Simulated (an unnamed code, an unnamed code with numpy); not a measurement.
# SiO2: deformation potentials from strained cells, part 2 of 2

What does a small strain do to the gap and valleys of SiO2? The cell was relaxed beforehand at this level; its volume lies 1.6 % over that of the starting entry.

unnamed code; DFT PBEsol, scalar-relativistic, plane waves, PAW; PAW set soft_1.

So far. Step 5 (Strained cell: uniform, -0.5 %): The pressure is 0.50 GPa.

### Step 7. Strained cell: along x, -0.5 % (continued)

From the run's Fermi level; bands 1 to 24 are filled. Levels at the listed points:

| k1 | k2 | k3 | band 22 (eV) | band 23 (eV) | band 24 (eV) | band 25 (eV) | band 26 (eV) | band 27 (eV) |
| --- | --- | --- | --- | --- | --- | --- | --- | --- |
| 0 | 0 | 0 | -3.569 | -3.184 | -3.163 | 2.867 | 6.189 | 6.208 |
| 0.3333 | 0.3333 | 0 | -3.299 | -3.289 | -2.867 | 5.761 | 5.766 | 6.298 |

The relaxation ends 0.3 meV an atom lower, with a largest force component of 5.0e-4 eV/Å.

### Step 8. Strained cell: along z, +0.5 %

A stretch along z gives the potentials and stresses for that axis.

The cell differs from the one that the last finished run ended in (a 4.925 → 4.950 Å, c 5.442 → 5.469 Å; other edges change by under 0.2 %).

Contents of input.yaml:

```yaml
crystal:
  lattice:
    - [4.9499586527, 0.0, 0.0]
    - [-2.4749793264, 4.286789941, 0.0]
    - [0.0, 0.0, 5.4694743124]
  atoms:
    - { symbol: Si, position: [0.0, 0.4704571703, 0.3333333333] }
    - { symbol: Si, position: [0.5295428297, 0.5295428297, 0.0] }
    - { symbol: Si, position: [0.4704571703, 0.0, 0.6666666667] }
    - { symbol: O, position: [0.1457972606, 0.7332317651, 0.5476823893] }
    - { symbol: O, position: [0.5874345046, 0.8542027394, 0.8810157226] }
    - { symbol: O, position: [0.2667682349, 0.4125654954, 0.214349056] }
    - { symbol: O, position: [0.4125654954, 0.2667682349, 0.785650944] }
    - { symbol: O, position: [0.8542027394, 0.5874345046, 0.1189842774] }
    - { symbol: O, position: [0.7332317651, 0.1457972606, 0.4523176107] }
kpoints:
  mp_grid: { grid: [6, 6, 4] }
hamiltonian:
  xc: pbesol
  pseudopotentials: { kind: paw, paw: { folder: soft_1 }, xc_functional: pbe }
scf:
  occupations: { method: gaussian, width: 0.01 }
  n_extra_bands: 9
output:
  forces: true
  stress: true
  eigenvalues: true
  eigenstates: { kpoints: [[0.0, 0.0, 0.0], [0.333333333, 0.333333333, 0.0]] }
  write_potential: true
  volumetric_format: npy
basis:
  ecutwfc: 600.0
relax:
  adjacent_minimum: "off"
  f_tol: 0.002
  max_steps: 30
```

The run is started by

```bash
dft run input.yaml --threads 4 --pin off --max-ram 16384MiB --backend cpu --events-out ev --progress --plain --runs-dir out
```

It took 20 s on 4 threads of Arm Neoverse V1, shared host; peak memory 0.51 GiB.

From the run's Fermi level; bands 1 to 24 are filled. Levels at the listed points:

| k1 | k2 | k3 | band 22 (eV) | band 23 (eV) | band 24 (eV) | band 25 (eV) | band 26 (eV) | band 27 (eV) |
| --- | --- | --- | --- | --- | --- | --- | --- | --- |
| 0 | 0 | 0 | -3.493 | -3.169 | -3.169 | 2.856 | 6.195 | 6.195 |
| 0.3333 | 0.3333 | 0 | -3.285 | -3.285 | -2.856 | 5.746 | 5.746 | 6.279 |

### Step 9. Strained cell: along z, -0.5 %

The cell differs from the one that the last finished run ended in (c 5.469 → 5.415 Å).

Changes to input.yaml since step 8:

```diff
@@ -4,3 +4,3 @@
     - [-2.4749793264, 4.286789941, 0.0]
-    - [0.0, 0.0, 5.4694743124]
+    - [0.0, 0.0, 5.4150516824]
   atoms:
```

Run time: 20 s. Hardware: 4 threads; peak memory 0.51 GiB; 76 s of CPU time.

From the run's Fermi level; bands 1 to 24 are filled. Levels at the listed points:

| k1 | k2 | k3 | band 22 (eV) | band 23 (eV) | band 24 (eV) | band 25 (eV) | band 26 (eV) | band 27 (eV) |
| --- | --- | --- | --- | --- | --- | --- | --- | --- |
| 0 | 0 | 0 | -3.595 | -3.178 | -3.178 | 2.865 | 6.199 | 6.199 |
| 0.3333 | 0.3333 | 0 | -3.291 | -3.291 | -2.865 | 5.763 | 5.763 | 6.294 |

### Step 10. Deformation potentials

Levels of different cells share no zero. Differences between bands need none; single edges are taken against the potential at the nuclei.

This step: DFT PBEsol, scalar-relativistic, plane waves, PAW; PAW set soft_1 (unnamed code with numpy post-processing).

Numbers from this step:

| Property | Result |
| --- | --- |
| modulus for uniform scaling (Voigt) | 31.8 GPa |
| conduction volume potential | -1.456 eV, from the electrostatic potential at the nuclei |
| valence volume potential | 0.909 eV, from the electrostatic potential at the nuclei |
| longitudinal constants | 75.7, 75.7, 91.1 GPa, along x, y and z of the run's Cartesian frame, ions relaxed |
| effective acoustic potentials | 1.51, 0.88 eV, electrons and holes, as the scattering model takes them: the volume part, with a shear part where a uniaxial potential or b and d were obtained; below cubic symmetry the r.m.s. over the strain directions that were run, each counted once |
| bulk modulus | 31.5 GPa |
| volume deformation potential of the gap | -2.365 eV, dE_gap/dlnV |
| pressure coefficient of the gap | 76.3 meV/GPa |

Central differences at +-0.005; hydro per unit volume strain; mean over a degenerate set; potential at the nuclei: smooth potential under a Gaussian of 0.2 Å, mean over atoms; neither reference gives absolute potentials. Deformation, by row:

| strain | band | point | kx (Å⁻¹) | ky (Å⁻¹) | kz (Å⁻¹) | dE/d(strain), from the electrostatic potential at the nuclei (eV) | the same from the deepest semicore band (eV) | lowest branch less the mean (eV) | highest branch less the mean (eV) |
| --- | --- | --- | --- | --- | --- | --- | --- | --- | --- |
| hydro | conduction | Γ | 0 | 0 | 0 | -1.456 | - | - | - |
| hydro | valence | K | -0.846 | 0 | 0 | 0.909 | - | - | - |
| xx | conduction | Γ | 0 | 0 | 0 | -1.348 | - | - | - |
| xx | valence | K | -0.846 | 0 | 0 | 1.215 | - | - | - |
| zz | conduction | Γ | 0 | 0 | 0 | -1.66 | - | - | - |
| zz | valence | K | -0.846 | 0 | 0 | 0.276 | - | - | - |

One per cent more volume, by uniform scaling, moves the gap of 5.72 eV by -24 meV.

### Step 11. What came out

| Property | Result |
| --- | --- |
| modulus for uniform scaling (Voigt) | 31.8 GPa |
| conduction volume potential | -1.456 eV, from the electrostatic potential at the nuclei |
| valence volume potential | 0.909 eV, from the electrostatic potential at the nuclei |
| longitudinal constants | 75.7, 75.7, 91.1 GPa, along x, y and z of the run's Cartesian frame, ions relaxed |
| effective acoustic potentials | 1.51, 0.88 eV, electrons and holes, as the scattering model takes them: the volume part, with a shear part where a uniaxial potential or b and d were obtained; below cubic symmetry the r.m.s. over the strain directions that were run, each counted once |
| bulk modulus | 31.5 GPa |
| volume deformation potential of the gap | -2.365 eV, dE_gap/dlnV |
| pressure coefficient of the gap | 76.3 meV/GPa |

In words: The gap changes by -2.37 eV per unit of uniform volume strain, and by 76 meV per GPa of hydrostatic pressure. Uniform shrinking of the cell opens the gap. Differences between bands need no reference. Shifts of a single edge depend on the reference, and the one used here is not absolute. The PAW files were made for PBE, whichever functional acts on the valence electrons.

[Launcher and loader lines and one remark on files are left out of these logs.]

[Logs are printed without paths, hosts, clocks, repeated set-up lines and the standing remarks that a program may print on its own settings, such as how far it seeks lower states.]

[Hosts, paths, dates, database ids (printed as entryN), source tags and the programs' standing remarks are cut or masked in the printed files.]
